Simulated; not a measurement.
**TePb: what the settings do to the optical spectrum**

How far do the settings move the optical read-outs of TePb?

Program: an electronic-structure code. Level of theory: DFT, PBE, plane-wave PAW, default files, scalar-relativistic, independent-particle optical response without local fields. Results are calculated unless marked as measured.

## (1) The structure

The structure is cubic, space group Fm-3m (No. 225). The conventional cell has a = 6.462 Å, b = 6.462 Å, c = 6.462 Å, α = 90.00°, β = 90.00°, γ = 90.00°. Nearest to Pb lie 6 Te at 3.23 Å. Te has 6 Pb at 3.23 Å nearest. Farther neighbours and most contacts between anions are not listed.

## (2) Spectrum

With the density converged, the vertical transitions are summed over the zone.

input.yaml reads:

```yaml
crystal:
  lattice:
    - [0.0, 3.231, 3.231]
    - [3.231, 0.0, 3.231]
    - [3.231, 3.231, 0.0]
  atoms:
    - { symbol: Pb, position: [0.0, 0.0, 0.0] }
    - { symbol: Te, position: [0.5, 0.5, 0.5] }
kpoints:
  mp_grid: { grid: [6, 6, 6] }
scf:
  occupations: { method: fixed }
hamiltonian:
  xc: pbe
  pseudopotentials: { kind: paw }
output:
  optics:
    e_range: [0, 20]
    de: 0.05
    sigma: 0.15
    nscf_kmesh: { grid: [8, 8, 8] }
    bands: { spectra_wanted_up_to: 20 }
```

On the command line:

```
$ dft run input.yaml --threads 4 --pin off --max-ram 8192MiB --backend cpu --events-out ev --progress --plain --runs-dir out
```

Numbers of over 12 decimals in the logs are rounded to 6 here.

The program printed:

```text
[...]
Crystal: 2 atoms, lattice volume = 67.459 Å³
Basis set: ecut = 420 eV, 1363 PW (Γ)
Bands: 19, of which v1, the nominal top of the filled ones, is band 15 counted from 1 (14 counted from 0)
[...]
Space group: Fm-3m (ITA 225), of the structure as read, at distance tolerance 4.1e-5 Å
k-points: 16 of 216
[...]
preconditioner: auto → none  [insulator: Δε(μ)=0.728 eV  Ē_g=14.736 eV  n_scr=14 (ndim 8)  ℏωp=20.2 eV  f_vac=0.014  ε∞_Penn≈2.9]
[...]
SCF 1 converged in 9 iterations: F = -18887.165171 eV  dr2 = 3.49e-13
[...]
SCF converged after 9 iterations
Free energy (F): -18887.165171 eV
[...]
Fermi energy:    8.705625 eV
[...]
(head of the table of spectra)
# eps_inf(xx yy zz) = 29.352620 29.352620 29.352620
# eps_inf_bands = all
# eps_inf_summed_bands(xx yy zz) = 29.287387 29.287387 29.287387
# eps_inf_completed(xx yy zz) = 29.352620 29.352620 29.352620
# k_sum = mesh_cells
# eps2_relative_error = 0.0010
# eps_inf_relative_error = 0.0037
# f_sum_n_eff(xx yy zz) = 24.861517 24.861517 24.861517 of n_electrons = 30.000000
# f_sum_n_eff_momentum_only(xx yy zz) = 12.776321 12.776321 12.776321
# n_bands = 50
# n_bands_set_by = photon_energy
# valid_up_to_ev = 29.991611
# evaluated_top_ev = 68.500000
# all_electron_strengths = true
# band_completion = completed
# lanczos_steps = 6
# wanted_up_to_ev = 20.000000
# change_inside_cells = 0.0005 (estimated)
```

The job ended after 18 s (4 threads of AMD EPYC 9R14 (Zen 4), shared host; peak memory 0.75 GiB; 71 s of CPU time).

Read-outs, printed or worked out from the files:

```
electronic dielectric constant ε∞, mean over x, y and z (by symmetry where fewer were run)                                                          : 29.35
absorption onset, first axis (α over 10⁴ cm⁻¹, or the direct gap if that lies higher)                                                               : 0.9502 eV
main peak of Im epsilon, first axis                                                                                                                 : 1.915 eV
centre of weight of the strongest loss peak in the window                                                                                           : 14.36 eV
photocurrent from vertical transitions in a film 500 nm thick on a perfect mirror (two passes), AM1.5G, no front reflection, all carriers collected : 51.59 mA/cm²
least direct gap on the mesh                                                                                                                        : 0.7302 eV
bands summed                                                                                                                                        : 50
spectra valid up to                                                                                                                                 : 29.99 eV
program's estimate of the k-sum error in Im epsilon                                                                                                 : 0.1 %
electrons in the f-sum                                                                                                                              : 24.86
```

Im ε, any direction against photon energy; read off at these points:

photon energy (eV), Im ε, any direction and a bar:
```
     0.50        0.0 
     1.00        1.8 #
     1.50       27.7 #########
     1.90       93.5 ##############################
     2.00       88.4 ############################
     2.50       29.7 ##########
     3.00       12.0 ####
     3.50        6.0 ##
     4.00        3.4 #
     4.50        2.3 #
     5.00        1.7 #
     5.50        3.0 #
     6.00        4.6 #
     6.50        5.0 ##
     7.00        5.0 ##
     7.50        3.2 #
     8.00        2.1 #
     8.50        1.8 #
     9.00        1.6 #
     9.50        1.9 #
    10.00        1.5 
    10.50        1.2 
    11.00        0.9 
    11.50        0.8 
    12.00        0.7 
    12.50        0.6 
    13.00        0.5 
    13.50        0.5 
    14.00        0.4 
    14.50        0.3 
    15.00        0.3 
    15.50        0.3 
    16.00        0.3 
    16.50        0.2 
    17.00        0.2 
    17.50        0.2 
    18.00        0.4 
    18.50        0.6 
    19.00        0.4 
    19.50        0.4 
    20.00        0.4
```

The Im ε, any direction has its highest peak at 1.9 eV. 

## (3) Spin-orbit coupling

Does spin-orbit coupling matter here? It needs spinor wave functions, so it costs several times more.

This step: DFT, PBE, plane-wave PAW, default files, with spin-orbit coupling, independent-particle optical response without local fields.

input.yaml, as its differences from that of step 2:

```diff
@@ -14,3 +14,6 @@
   xc: pbe
-  pseudopotentials: { kind: paw }
+  pseudopotentials: { kind: paw_fr }
+magnetization:
+  noncollinear: true
+  spin_orbit: true
 output:
```

The program printed:

```text
[...]
Crystal: 2 atoms, lattice volume = 67.459 Å³
Basis set: ecut = 420 eV, 1363 PW (Γ)
Bands: 38, of which v1, the nominal top of the filled ones, is band 30 counted from 1 (29 counted from 0)
[...]
k-points: 16 of 216
[...]
SCF 1 converged in 10 iterations: F = -18928.416378 eV  dr2 = 1.70e-12
[...]
SCF converged after 10 iterations
Magnetization: |M| = 0.0000 μB,  M = (+0.0000, +0.0000, +0.0000) μB
[...]
Free energy (F): -18928.416378 eV
[...]
Fermi energy:    8.677069 eV
[...]
(head of the table of spectra)
# eps_inf(xx yy zz) = 62.634574 62.634574 62.634574
# eps_inf_bands = all
# eps_inf_summed_bands(xx yy zz) = 62.565306 62.565306 62.565306
# eps_inf_completed(xx yy zz) = 62.634574 62.634574 62.634574
# k_sum = mesh_cells
# eps2_relative_error = 0.0041
# eps_inf_relative_error = 0.0037
# f_sum_n_eff(xx yy zz) = 24.378678 24.378678 24.378678 of n_electrons = 30.000000
# f_sum_n_eff_momentum_only(xx yy zz) = 12.687722 12.687722 12.687722
# n_bands = 98
# n_bands_set_by = photon_energy
# valid_up_to_ev = 28.602776
# evaluated_top_ev = 69.350000
# all_electron_strengths = true
# band_completion = completed
# lanczos_steps = 7
# wanted_up_to_ev = 20.000000
# change_inside_cells = 0.0006 (estimated)
```

It took 3 min on 4 threads; peak memory 1.7 GiB.

This step gave:

```
electronic dielectric constant ε∞, mean over x, y and z (by symmetry where fewer were run)                                                          : 62.63
absorption onset, first axis (α over 10⁴ cm⁻¹, or the direct gap if that lies higher)                                                               : 0.1468 eV
main peak of Im epsilon, first axis                                                                                                                 : 1.734 eV
centre of weight of the strongest loss peak in the window                                                                                           : 14.27 eV
photocurrent from vertical transitions in a film 500 nm thick on a perfect mirror (two passes), AM1.5G, no front reflection, all carriers collected : 68.94 mA/cm²
least direct gap on the mesh                                                                                                                        : 0.09197 eV
bands summed                                                                                                                                        : 98
spectra valid up to                                                                                                                                 : 28.60 eV
program's estimate of the k-sum error in Im epsilon                                                                                                 : 0.41 %
electrons in the f-sum                                                                                                                              : 24.38
```

The gap is nearly closed at this step, so fixed occupations are doubtful.

The runs together. The Im ε by photon energy; read off at these points:

| photon energy (eV) | base run | spin-orbit coupling |
| --- | --- | --- |
| 0.00 | 0 | 0 |
| 0.50 | 0.00303 | 18.3 |
| 1.00 | 1.82 | 37.2 |
| 1.50 | 27.7 | 53.1 |
| 1.75 | 73.9 | 70.1 |
| 1.90 | 93.5 | 57.6 |
| 2.00 | 88.4 | 44.7 |
| 2.50 | 29.7 | 16.9 |
| 3.00 | 12.0 | 12.2 |
| 3.50 | 5.98 | 6.99 |
| 4.00 | 3.41 | 4.28 |
| 4.50 | 2.27 | 2.86 |
| 5.00 | 1.75 | 2.11 |
| 5.50 | 2.95 | 3.10 |
| 6.00 | 4.59 | 4.21 |
| 6.50 | 5.02 | 4.91 |
| 7.00 | 5.01 | 5.24 |
| 7.50 | 3.16 | 3.23 |
| 8.00 | 2.12 | 2.35 |
| 8.50 | 1.78 | 1.86 |
| 9.00 | 1.64 | 1.66 |
| 9.50 | 1.86 | 1.87 |
| 10.00 | 1.53 | 1.41 |
| 10.50 | 1.16 | 1.16 |
| 11.00 | 0.947 | 1.01 |
| 11.50 | 0.766 | 0.840 |
| 12.00 | 0.712 | 0.767 |
| 12.50 | 0.627 | 0.654 |
| 13.00 | 0.542 | 0.607 |
| 13.50 | 0.470 | 0.467 |
| 14.00 | 0.387 | 0.379 |
| 14.50 | 0.329 | 0.350 |
| 15.00 | 0.345 | 0.350 |
| 15.50 | 0.313 | 0.305 |
| 16.00 | 0.261 | 0.286 |
| 16.50 | 0.204 | 0.311 |
| 17.00 | 0.205 | 0.375 |
| 17.50 | 0.156 | 0.365 |
| 18.00 | 0.434 | 0.322 |
| 18.50 | 0.604 | 0.339 |
| 19.00 | 0.433 | 0.464 |
| 19.50 | 0.386 | 0.548 |
| 20.00 | 0.370 | 0.401 |

ε∞ goes from 29.4 to 62.6, the least direct gap goes from 0.730 to 0.0920 eV, the onset goes from 0.950 to 0.147 eV and the main peak goes from 1.91 to 1.73 eV, at 9.8 times the base run's time.

## (4) Results

| Item | Value |
| --- | --- |
| electronic dielectric constant ε∞, mean over x, y and z (by symmetry where fewer were run) (independent particles) | 29.4 |
| absorption onset, first axis (α over 10⁴ cm⁻¹, or the direct gap if that lies higher) | 0.950 eV |
| main peak of Im epsilon, first axis | 1.91 eV |
| centre of weight of the strongest loss peak in the window, first axis | 14.4 eV |
| photocurrent from vertical transitions in a film 500 nm thick on a perfect mirror (two passes), AM1.5G, no front reflection, all carriers collected | 51.6 mA/cm² |

In words: ε∞ moves in “spin-orbit coupling” (+113 %). The absorption coefficient passes 10⁴ cm⁻¹ at 0.95 eV, in the infrared, so it absorbs across the visible. Excitons and phonon-assisted transitions are missing, and so are local fields; PBE gaps are as a rule too small, which pulls the onset down and ε∞ up, while the missing spin-orbit coupling works the other way with such heavy atoms. In the base run ε includes the program's bounded estimate of what the bands above those summed add. Spin-orbit coupling is left out of the base run although heavy atoms are present.

[Logs are printed without paths, hosts, clocks, repeated set-up lines and the standing remarks that a program may print on its own settings, such as how far it seeks lower states.]

[Hosts, paths, dates, database ids (printed as entryN), source tags and the programs' standing remarks are cut or masked in the printed files.]
